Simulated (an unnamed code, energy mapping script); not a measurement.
# CaMn2As2: energy mapping under PBEsol

Aim: the exchange couplings of CaMn2As2 from the energies of a few collinear orders, and the ordering temperature that they give.

Calculated with the unnamed code; PBEsol; plane waves, collinear spin, no spin–orbit coupling.

In doubt: warnings of the run leave room for a lower electronic state (steps 2, 4, 5, 6), so energies may not be the lowest and differences between runs may mislead.

## Step 1: The starting structure

The structure is trigonal, space group P-3m1 (No. 164). The conventional cell has a = 4.000 Å, b = 4.000 Å, c = 6.996 Å, α = 90.00°, β = 90.00°, γ = 120.00°. Ca has 6 As at 2.99 Å nearest. Nearest to Mn lie 4 As at 2.41 to 2.44 Å. Nearest to As lie 4 Mn at 2.41 to 2.44 Å and 3 Ca at 2.99 Å. Farther neighbours are not listed.

The cell comes from a database of computed structures, and need not be the one that the compound takes in experiment.

No correction acts on the open shell here, which makes this the cheap baseline.

## Step 2: Run 1 (parallel; cell A, 5 atoms)

Each cell gets its own parallel run on the same mesh, so that most of the mesh error cancels in the differences.

Input file input.yaml:

```yaml
crystal:
  lattice:
    - [4.000337713, 0.0, 0.0]
    - [-2.000168856, 3.464394083, 0.0]
    - [0.0, 0.0, 6.995535]
  atoms:
    - { symbol: Ca, position: [0.0, 0.0, 0.0] }
    - { symbol: Mn, position: [0.333333333, 0.666666667, 0.615869], spin: 3.5 }
    - { symbol: Mn, position: [0.666666667, 0.333333333, 0.384131], spin: 3.5 }
    - { symbol: As, position: [0.666666667, 0.333333333, 0.729099] }
    - { symbol: As, position: [0.333333333, 0.666666667, 0.270901] }
magnetization:
  spin_polarized: true
kpoints:
  mp_grid: { grid: [13, 13, 6] }
hamiltonian:
  xc: pbesol
scf:
  occupations: { method: fermi_dirac, width: 0.1 }
output:
  eigenvalues: true
```

Run with:

```
> dft run input.yaml --threads 8 --pin off --max-ram 61440MiB --backend cuda --events-out ev --progress --plain --runs-dir out --max-vram 78GiB
```

Numbers of over 12 decimals in the logs are rounded to 6 here.

What it wrote:

```text
Engine: dft, aarch64-unknown-linux-gnu
Pseudopotentials: kind: paw
Pseudopotential: Ca, paw, valence charge 10, recommended cutoff 420 eV (normal), Ca.paw
Pseudopotential: Mn, paw, valence charge 15, recommended cutoff 420 eV (normal), Mn.paw
Pseudopotential: As, paw, valence charge 15, recommended cutoff 420 eV (normal), As.paw
Functional definition: PBEsol
  exchange = pbesol_x
  correlation = pbesol_c
device memory: the entry about to start is reckoned to put 12.4 GiB on a device that reports 130.0 GiB free (of which the cap on the GPU budget leaves the run 78.0 GiB)
GPU FFT provider: cuFFT
GPU libraries: cuBLAS 13.8.1, cuFFT 12.4.0, cuSOLVER 12.3.2
GPU matrix products: emulated (plane waves: as basis.precision tells), large ones in fixed point in workspaces of 1.00 GiB
Crystal: 5 atoms, lattice volume = 96.949 Å³
Basis set: ecut = 420 eV, 1919 PW (Γ)
Bands: 47, of which v1, the nominal top of the filled ones, is band 35 counted from 1 (34 counted from 0)
Symmetry: 12 space group operations
Space group: P-3m1 (ITA 164), of the structure as read, at distance tolerance 4.6e-5 Å
Magnetic group: BNS 164.85 (UNI 1315), of the structure as read, at distance tolerance 4.6e-5 Å
k-points: 112 of 1014
Non-local potential: Ca, projectors of the file, l = 0: 3, l = 1: 2, l = 2: 2
Non-local potential: Mn, projectors of the file, l = 0: 3, l = 1: 2, l = 2: 3, l = 3: 1
Non-local potential: As, projectors of the file, l = 0: 2, l = 1: 2, l = 2: 3, l = 3: 1
PAW form: soft (Blöchl's): semilocal exchange-correlation on the pseudo side does not see the compensation charge
PAW frozen core: Ca, regenerated for the run's functional, and the local potential with it (the file was generated under x = pbe(κ = 0.804, μ = 0.219515), c = pbe(β = 0.066725))
PAW frozen core: Mn, regenerated for the run's functional, and the local potential with it (the file was generated under x = pbe(κ = 0.804, μ = 0.219515), c = pbe(β = 0.066725))
PAW frozen core: As, regenerated for the run's functional, and the local potential with it (the file was generated under x = pbe(κ = 0.804, μ = 0.219515), c = pbe(β = 0.066725))
PAW one-centre angular grid: Ca, 110 points (default); XC on 64 Gauss nodes
PAW one-centre angular grid: Mn, 590 points (default); XC on 64 Gauss nodes
PAW one-centre angular grid: As, 590 points (default); XC on 64 Gauss nodes
Initial density: superposition of atomic densities (chi_scale 0.1, normalization cell, long waves kept (reshape's long-wave potential 0.10 eV rms))
Starting moments: Σ|m| = 7 μB on 2 of 5 sites
Initial wavefunctions: pseudopotential atomic-orbital guess
GPU buffer pool allocated for 34992 grid points (all kernels)
GPU transforms: local potential and band sums: pruned to the plane-wave sphere, on 25×27×48
Functional: x = pbesol(κ = 0.804, μ = 0.123457), c = pbesol(β = 0.046)
SCF iter   1: F=—  HF=-19159.264156 eV  |F-HF|=—  |Δ(HF+E_count)|=         —  Δρ=3.01e-2 (↑2.77e-2 ↓3.01e-2)  dr2=6.06e0  dr2_m=1.81e-1  M=5.953 μB ∫|m|=6.547 μB  β_m=0.30  ethr=3.10e-3  ⟨swp⟩=9.0  Hψ=47042  notcnv=0
Mixer restart at iter 1: flushing history
preconditioner: auto → Kerker (q_TF=auto, 2.584 Å⁻¹)  [metal: Δε(μ)=0.002 eV  Ē_g=6.291 eV  σ=0.100 eV  W_gap=0.00  n_scr=34 (ndim 8)  ℏωp=19.2 eV  f_vac=0.000  D(μ)=5.56/eV (n_scr^D=42)]
spin=Collinear: Kerker preconditioning applied to the charge; magnetization (m = ρ↑ − ρ↓) channel mixes plain (no charge-response kernel on spin).
SCF iter   2: F=—  HF=-19158.940600 eV  |F-HF|=—  |Δ(HF+E_count)|=   3.24e-1  Δρ=2.61e-2 (↑1.94e-2 ↓2.61e-2)  dr2=2.50e0  dr2_m=1.86e-1  M=5.770 μB ∫|m|=6.348 μB  β_m=0.62  ethr=3.10e-3  ⟨swp⟩=2.7  Hψ=14803  notcnv=0  defer=112
SCF iter   3: F=—  HF=-19159.577375 eV  |F-HF|=—  |Δ(HF+E_count)|=   6.37e-1  Δρ=1.65e-2 (↑1.65e-2 ↓1.41e-2)  dr2=2.22e-1  dr2_m=1.68e-1  M=5.202 μB ∫|m|=5.807 μB  β_m=0.81  ethr=3.10e-3  ⟨swp⟩=3.0  Hψ=20938  notcnv=0  defer=151
SCF iter   4: F=—  HF=-19159.541251 eV  |F-HF|=—  |Δ(HF+E_count)|=         —  Δρ=7.62e-3 (↑7.62e-3 ↓5.19e-3)  dr2=2.32e-1  dr2_m=1.84e-3  M=5.216 μB ∫|m|=5.814 μB  β_m=0.81  ethr=3.17e-4  ⟨swp⟩=2.8  Hψ=22542  notcnv=0  defer=308
Mixer restart at iter 4: flushing history
SCF iter   5: F=—  HF=-19159.532390 eV  |F-HF|=—  |Δ(HF+E_count)|=   8.86e-3  Δρ=1.52e-2 (↑1.52e-2 ↓3.08e-3)  dr2=1.74e-1  dr2_m=4.30e-2  M=5.012 μB ∫|m|=5.601 μB  β_m=0.41  ethr=3.17e-4  ⟨swp⟩=2.9  Hψ=21658  notcnv=0  defer=308
SCF iter   6: F=—  HF=-19159.499521 eV  |F-HF|=—  |Δ(HF+E_count)|=   3.29e-2  Δρ=5.63e-3 (↑5.63e-3 ↓1.73e-3)  dr2=2.47e-2  dr2_m=6.36e-3  M=5.101 μB ∫|m|=5.688 μB  β_m=0.80  ethr=2.48e-4  ⟨swp⟩=2.0  Hψ=15868  notcnv=0  defer=362
SCF iter   7: F=—  HF=-19159.498603 eV  |F-HF|=—  |Δ(HF+E_count)|=   9.18e-4  Δρ=8.67e-4 (↑5.08e-4 ↓8.67e-4)  dr2=2.57e-3  dr2_m=7.02e-5  M=5.162 μB ∫|m|=5.737 μB  β_m=0.90  ethr=3.53e-5  ⟨swp⟩=2.0  Hψ=20191  notcnv=0  defer=362
SCF iter   8: F=—  HF=-19159.499288 eV  |F-HF|=—  |Δ(HF+E_count)|=   6.85e-4  Δρ=3.89e-4 (↑3.89e-4 ↓3.04e-4)  dr2=4.71e-4  dr2_m=6.04e-5  M=5.179 μB ∫|m|=5.752 μB  β_m=0.80  ethr=3.67e-6  ⟨swp⟩=2.0  Hψ=16390  notcnv=0  defer=362
SCF iter   9: F=—  HF=-19159.498903 eV  |F-HF|=—  |Δ(HF+E_count)|=   3.85e-4  Δρ=2.88e-4 (↑2.88e-4 ↓1.71e-4)  dr2=2.39e-4  dr2_m=4.34e-6  M=5.184 μB ∫|m|=5.758 μB  β_m=0.90  ethr=6.73e-7  ⟨swp⟩=2.0  Hψ=16131  notcnv=0  defer=362
SCF iter  10: F=—  HF=-19159.498963 eV  |F-HF|=—  |Δ(HF+E_count)|=   5.92e-5  Δρ=1.34e-4 (↑7.21e-5 ↓1.34e-4)  dr2=4.59e-5  dr2_m=1.20e-6  M=5.180 μB ∫|m|=5.755 μB  β_m=0.95  ethr=3.41e-7  ⟨swp⟩=2.0  Hψ=12307  notcnv=0  defer=362
SCF iter  11: F=—  HF=-19159.498966 eV  |F-HF|=—  |Δ(HF+E_count)|=   3.74e-6  Δρ=1.00e-4 (↑1.00e-4 ↓2.09e-5)  dr2=1.67e-5  dr2_m=1.73e-6  M=5.177 μB ∫|m|=5.751 μB  β_m=0.97  ethr=6.56e-8  ⟨swp⟩=2.0  Hψ=15423  notcnv=0  defer=362
SCF iter  12: F=—  HF=-19159.498965 eV  |F-HF|=—  |Δ(HF+E_count)|=   1.65e-6  Δρ=2.71e-5 (↑2.71e-5 ↓5.67e-6)  dr2=1.03e-6  dr2_m=1.91e-7  M=5.177 μB ∫|m|=5.751 μB  β_m=0.96  ethr=2.39e-8  ⟨swp⟩=2.0  Hψ=11596  notcnv=0  defer=362
SCF iter  13: F=—  HF=-19159.498964 eV  |F-HF|=—  |Δ(HF+E_count)|=   1.82e-7  Δρ=3.66e-6 (↑3.03e-6 ↓3.66e-6)  dr2=7.31e-8  dr2_m=1.52e-10  M=5.177 μB ∫|m|=5.751 μB  β_m=0.98  ethr=1.47e-9  ⟨swp⟩=2.0  Hψ=11377  notcnv=0  defer=362
SCF iter  14: F=-19159.498964 eV  HF=-19159.498964 eV  |F-HF|=1.84e-8  |Δ(HF+E_count)|=   4.13e-9  Δρ=2.08e-6 (↑1.71e-6 ↓2.08e-6)  dr2=2.10e-8  dr2_m=5.69e-11  M=5.177 μB ∫|m|=5.752 μB  ethr=1.04e-10  ⟨swp⟩=6.5  Hψ=31179  notcnv=0
SCF 1 converged in 14 iterations: F = -19159.498964 eV  dr2 = 2.10e-8
  greatest PAW one-centre occupation: 1.001 electrons in one spin orbital (limit 2), on the Mn atom at site 2 (counted from 0), in its partial waves of l = 1
WARN: an SCF from antiferromagnetic starting moments (0.00, -3.50, 3.50, 0.00, 0.00 Bohr magnetons, atom by atom) was not made, by what the run has read of turns of its moments that order reads lower: the deck asks for what bars it, or types moments that do (magnetization.spin_polarized, in the input reference, names some of the keys), or the run goes by scf.lower_state_search: light, the default, which as a rule tries one only behind a close that has lost an order of both signs, or on which an open d or half-filled 4f shell of a PAW file has lost a moment that was set nearer to Hund's than to what is left; [rest of the remark cut]
SCF converged after 14 iterations
Magnetization: 5.1770 μB (37.5885 up, 32.4115 down)
Absolute magnetization: 5.7485 μB (∫|ρ↑−ρ↓|, with the PAW one-centre terms)
Spin contamination: 0.1960 ħ² per cell (⟨S²⟩ above its minimum at these occupations)
Per-site moments (μB) at R_I (Å): [(-0.00304711, 1.232376), (2.486688, 0.995460), (2.486688, 0.995460), (-0.084957, 0.995460), (-0.084957, 0.995460)]
Free energy (F): -19159.498964 eV
Harris-Foulkes:  -19159.498964 eV  (|F-HF|=1.84e-8)
Internal energy: -19159.369949 eV  (E = F + TS)
E sigma→0 (E₀):  -19159.434457 eV
Entropy (-TS):   -0.129015 eV (-25.803 meV/atom)
Fermi energy:    11.106840 eV
--- Per-component energies (eV) ---
  E_band       = -1122.813008
  E_kinetic    = 1097.466150
  E_local      = -9463.685445  (includes V_loc(G=0)·N_el)
  E_nonlocal   = -778.802196
  E_hartree    = 4424.710502
  E_xc         = -519.085288
  E_vxc        = -619.312723  (∫ρ·V_xc dr)
  E_paw        = -6969.474695  (= ΣΔE_a)
  E_vpaw       = -207.912043  (= ΣTr[D̂ρ^β])
  E_aug_tail   = -0.000008  (compensation charges beyond the density's cutoff)
  E_ewald      = -6952.889921
  E_core_change = 2.390952  (= ΣΔE_core)
  E_smearing   = -0.129015  (= −TS)
  E_closure    = -0.000000  (closes the sum)
  Σ components = -19159.498964   (vs F -19159.498964, Δ=0.00e0)
--- Band table (eV; the first three rows and the last of 224) ---
  k-point 0 ↑: bands = [... 31 lower, 9.1298, 9.6869, 10.0821, 10.0821, 11.9815, 11.9815, 12.9862, 13.0170, ... 8 higher]
  k-point 1 ↑: bands = [... 31 lower, 9.1499, 9.6807, 10.0667, 10.0667, 12.0196, 12.0196, 12.1207, 13.2079, ... 8 higher]
  k-point 2 ↑: bands = [... 31 lower, 9.1915, 9.6683, 10.0352, 10.0352, 11.5191, 12.1236, 12.1236, 12.8891, ... 8 higher]
  k-point 111 ↓: bands = [... 31 lower, 10.9141, 10.9841, 11.1216, 11.9226, 12.3025, 12.3647, 12.8508, 12.9580, ... 8 higher]
```

Elapsed: 3.2 s, on 1 × NVIDIA GB200 with 8 threads of Arm Neoverse V2, shared host; peak memory 1.1 GiB.

The column dr2 measures how far the density is from self-consistency, as an energy; F and HF (Harris–Foulkes) agree once it is small.

Spin moment in the sphere by atom:

```tsv
atom	spin moment in the sphere (μB)
Ca1	0.00
Mn2	2.49
Mn3	2.49
As4	-0.08
As5	-0.08
```

The run ends ferromagnetic.

## Step 3: Run 2 (compensated +−; cell A, 5 atoms)

This order reverses 3 of the 3 neighbours at 2.82 Å, 0 of the 6 neighbours at 4.00 Å and 3 of the 3 neighbours at 4.89 Å, counted for an average magnetic atom.

input.yaml, as its differences from that of step 2:

```diff
@@ -8,3 +8,3 @@
     - { symbol: Mn, position: [0.333333333, 0.666666667, 0.615869], spin: 3.5 }
-    - { symbol: Mn, position: [0.666666667, 0.333333333, 0.384131], spin: 3.5 }
+    - { symbol: Mn, position: [0.666666667, 0.333333333, 0.384131], spin: -3.5 }
     - { symbol: As, position: [0.666666667, 0.333333333, 0.729099] }
```

What it wrote:

```text
[...]
GPU FFT provider: cuFFT
GPU libraries: cuBLAS 13.8.1, cuFFT 12.4.0, cuSOLVER 12.3.2
[...]
Crystal: 5 atoms, lattice volume = 96.949 Å³
Basis set: ecut = 420 eV, 1919 PW (Γ)
Bands: 47, of which v1, the nominal top of the filled ones, is band 35 counted from 1 (34 counted from 0)
Symmetry: 6 space group operations
[...]
k-points: 112 of 1014 (time reversal used)
[...]
Starting moments: Σ|m| = 7 μB on 2 of 5 sites
Starting magnetic order: antiferromagnet; an inversion exchanges its spin sublattices: spin-degenerate at every k-point
[...]
GPU buffer pool allocated for 34992 grid points (all kernels)
[...]
SCF iter   1: F=—  HF=-19159.714678 eV  |F-HF|=—  |Δ(HF+E_count)|=         —  Δρ=2.68e-2 (↑2.68e-2 ↓2.68e-2)  dr2=5.47e0  dr2_m=1.19e-1  M=-0.000 μB ∫|m|=7.317 μB  β_m=0.30  ethr=3.10e-3  ⟨swp⟩=8.6  Hψ=47700  notcnv=0  defer=28
[...]
SCF iter  14: F=-19159.867076 eV  HF=-19159.867076 eV  |F-HF|=4.26e-8  |Δ(HF+E_count)|=   8.29e-9  Δρ=3.32e-6 (↑3.32e-6 ↓2.09e-6)  dr2=4.71e-8  dr2_m=1.03e-9  M=-0.000 μB ∫|m|=7.182 μB  ethr=9.93e-11  ⟨swp⟩=6.0  Hψ=30342  notcnv=0
SCF 1 converged in 14 iterations: F = -19159.867076 eV  dr2 = 4.71e-8
[...]
SCF converged after 14 iterations
Magnetization: -0.0000 μB (35.0000 up, 35.0000 down)
Absolute magnetization: 7.1863 μB (∫|ρ↑−ρ↓|, with the PAW one-centre terms)
[...]
Per-site moments (μB) at R_I (Å): [(-6.343271313179042e-7, 1.232376), (3.112007, 0.995460), (-3.112023, 0.995460), (-0.013532, 0.995460), (0.013536, 0.995460)]
Free energy (F): -19159.867076 eV
[...]
Internal energy: -19159.780347 eV  (E = F + TS)
E sigma→0 (E₀):  -19159.823711 eV
Entropy (-TS):   -0.086729 eV (-17.346 meV/atom)
Fermi energy:    11.323876 eV
[...]
--- Band table (eV; the first three rows and the last of 224) ---
  k-point 0 ↑: bands = [... 31 lower, 9.4818, 10.8303, 11.6621, 11.6621, 12.5078, 12.5078, 13.0805, 13.6175, ... 8 higher]
  k-point 1 ↑: bands = [... 31 lower, 9.5113, 10.6889, 11.6219, 11.6219, 12.5113, 12.5113, 12.7484, 14.0298, ... 8 higher]
  k-point 2 ↑: bands = [... 31 lower, 9.5723, 10.4169, 11.5391, 11.5391, 12.5256, 12.5256, 12.5303, 13.8935, ... 8 higher]
  k-point 111 ↓: bands = [... 31 lower, 9.1768, 9.4174, 9.8897, 10.0527, 11.5722, 11.9017, 12.2776, 12.8276, ... 8 higher]
```

It took 2.8 s on 1 × NVIDIA GB200 with 8 threads; peak memory 1.2 GiB.

Spin moment in the sphere by atom:

```tsv
atom	spin moment in the sphere (μB)
Ca1	0.00
Mn2	3.11
Mn3	-3.11
As4	-0.01
As5	0.01
```

The run ends antiferromagnetic, 194.63 meV a magnetic atom below the parallel order of its cell (energies taken at zero occupation width, not the printed F).

## Step 4: Parallel start in cell B (10 atoms)

A new cell needs its own zero of energy.

Input file input.yaml:

```yaml
crystal:
  lattice:
    - [-4.000337713, 0.0, 0.0]
    - [1.0e-09, 6.928788166, 0.0]
    - [2.000168856, -3.464394083, -6.995535]
  atoms:
    - { symbol: Ca, position: [0.0, 0.0, 0.0] }
    - { symbol: Ca, position: [0.5, 0.5, 0.0] }
    - { symbol: Mn, position: [0.6920655, 0.025398833, 0.384131], spin: 3.5 }
    - { symbol: Mn, position: [0.1920655, 0.525398833, 0.384131], spin: 3.5 }
    - { symbol: Mn, position: [0.3079345, 0.974601167, 0.615869], spin: 3.5 }
    - { symbol: Mn, position: [0.8079345, 0.474601167, 0.615869], spin: 3.5 }
    - { symbol: As, position: [0.135450499, 0.802117166, 0.270901] }
    - { symbol: As, position: [0.6354505, 0.302117167, 0.270901] }
    - { symbol: As, position: [0.8645495, 0.197882834, 0.729099] }
    - { symbol: As, position: [0.3645495, 0.697882833, 0.729099] }
magnetization:
  spin_polarized: true
kpoints:
  mp_grid: { grid: [11, 7, 11] }
hamiltonian:
  xc: pbesol
scf:
  occupations: { method: fermi_dirac, width: 0.1 }
output:
  eigenvalues: true
```

What it wrote:

```text
[...]
Crystal: 10 atoms, lattice volume = 193.899 Å³
Basis set: ecut = 420 eV, 3823 PW (Γ)
Bands: 93, of which v1, the nominal top of the filled ones, is band 70 counted from 1 (69 counted from 0)
Symmetry: 8 space group operations
[...]
k-points: 234 of 847
[...]
Starting moments: Σ|m| = 14 μB on 4 of 10 sites
[...]
SCF 1 converged in 15 iterations: F = -38318.997854 eV  dr2 = 1.10e-9
[...]
SCF converged after 15 iterations
[...]
Free energy (F): -38318.997854 eV
[...]
Internal energy: -38318.738728 eV  (E = F + TS)
E sigma→0 (E₀):  -38318.868291 eV
Entropy (-TS):   -0.259126 eV (-25.913 meV/atom)
Fermi energy:    11.106237 eV
[...]
--- Band table (eV; the first three rows and the last of 468) ---
[...]
```

The job ended after 18 s (1 × NVIDIA GB200 with 8 threads; peak memory 1.4 GiB).

The run ends ferromagnetic. For each magnetic atom its energy differs from the parallel run of the first cell by 0.16 meV, an error that one common reference would have brought in.

## Step 5: Order 4: compensated +−+−, cell B of 10 atoms

This order reverses 1 of the 3 neighbours at 2.82 Å, 4 of the 6 neighbours at 4.00 Å and 3 of the 3 neighbours at 4.89 Å, counted for an average magnetic atom.

input.yaml, as its differences from that of step 4:

```diff
@@ -9,5 +9,5 @@
     - { symbol: Mn, position: [0.6920655, 0.025398833, 0.384131], spin: 3.5 }
-    - { symbol: Mn, position: [0.1920655, 0.525398833, 0.384131], spin: 3.5 }
+    - { symbol: Mn, position: [0.1920655, 0.525398833, 0.384131], spin: -3.5 }
     - { symbol: Mn, position: [0.3079345, 0.974601167, 0.615869], spin: 3.5 }
-    - { symbol: Mn, position: [0.8079345, 0.474601167, 0.615869], spin: 3.5 }
+    - { symbol: Mn, position: [0.8079345, 0.474601167, 0.615869], spin: -3.5 }
     - { symbol: As, position: [0.135450499, 0.802117166, 0.270901] }
```

What it wrote:

```text
[...]
Crystal: 10 atoms, lattice volume = 193.899 Å³
Basis set: ecut = 420 eV, 3823 PW (Γ)
Bands: 93, of which v1, the nominal top of the filled ones, is band 70 counted from 1 (69 counted from 0)
Symmetry: 4 space group operations
[...]
k-points: 234 of 847
[...]
Starting moments: Σ|m| = 14 μB on 4 of 10 sites
[...]
SCF 1 converged in 14 iterations: F = -38319.183695 eV  dr2 = 5.33e-8
[...]
SCF converged after 14 iterations
[...]
Free energy (F): -38319.183695 eV
[...]
Internal energy: -38318.961598 eV  (E = F + TS)
E sigma→0 (E₀):  -38319.072646 eV
Entropy (-TS):   -0.222097 eV (-22.210 meV/atom)
Fermi energy:    11.100350 eV
[...]
--- Band table (eV; the first three rows and the last of 468) ---
[...]
```

Elapsed: 17 s, on 1 × NVIDIA GB200 with 8 threads; peak memory 1.5 GiB.

The run ends antiferromagnetic, 51.09 meV a magnetic atom below the parallel order of its cell (energies taken at zero occupation width, not the printed F).

## Step 6: Run 5 (compensated +−−+; cell B, 10 atoms)

This order reverses 2 of the 3 neighbours at 2.82 Å, 4 of the 6 neighbours at 4.00 Å and 0 of the 3 neighbours at 4.89 Å, counted for an average magnetic atom.

input.yaml, as its differences from that of step 5:

```diff
@@ -10,4 +10,4 @@
     - { symbol: Mn, position: [0.1920655, 0.525398833, 0.384131], spin: -3.5 }
-    - { symbol: Mn, position: [0.3079345, 0.974601167, 0.615869], spin: 3.5 }
-    - { symbol: Mn, position: [0.8079345, 0.474601167, 0.615869], spin: -3.5 }
+    - { symbol: Mn, position: [0.3079345, 0.974601167, 0.615869], spin: -3.5 }
+    - { symbol: Mn, position: [0.8079345, 0.474601167, 0.615869], spin: 3.5 }
     - { symbol: As, position: [0.135450499, 0.802117166, 0.270901] }
```

What it wrote:

```text
[...]
Crystal: 10 atoms, lattice volume = 193.899 Å³
Basis set: ecut = 420 eV, 3823 PW (Γ)
Bands: 93, of which v1, the nominal top of the filled ones, is band 70 counted from 1 (69 counted from 0)
Symmetry: 4 space group operations
[...]
k-points: 234 of 847
[...]
Starting moments: Σ|m| = 14 μB on 4 of 10 sites
[...]
SCF 1 converged in 13 iterations: F = -38319.447679 eV  dr2 = 7.08e-8
[...]
SCF converged after 13 iterations
[...]
Free energy (F): -38319.447679 eV
[...]
Internal energy: -38319.268953 eV  (E = F + TS)
E sigma→0 (E₀):  -38319.358316 eV
Entropy (-TS):   -0.178726 eV (-17.873 meV/atom)
Fermi energy:    11.179070 eV
[...]
--- Band table (eV; the first three rows and the last of 468) ---
[...]
```

Run time: 17 s. Hardware: 1 × NVIDIA GB200 with 8 threads; peak memory 1.4 GiB; 97 s of CPU time.

The run ends antiferromagnetic, 122.51 meV a magnetic atom below the parallel order of its cell (energies taken at zero occupation width, not the printed F).

(Part 1 of 2 ends here.)

[Logs and program files are shortened in this print: banners, set-up blocks, solver, clock and traceback lines can be left out without a mark of their own.]

[Logs are printed without paths, hosts, clocks, repeated set-up lines and the standing remarks that a program may print on its own settings, such as how far it seeks lower states.]

[Hosts, paths, dates, database ids (printed as entryN), source tags and the programs' standing remarks are cut or masked in the printed files.]

[Where a cell is said to come from a database of computed structures, the database is the Materials Project.]
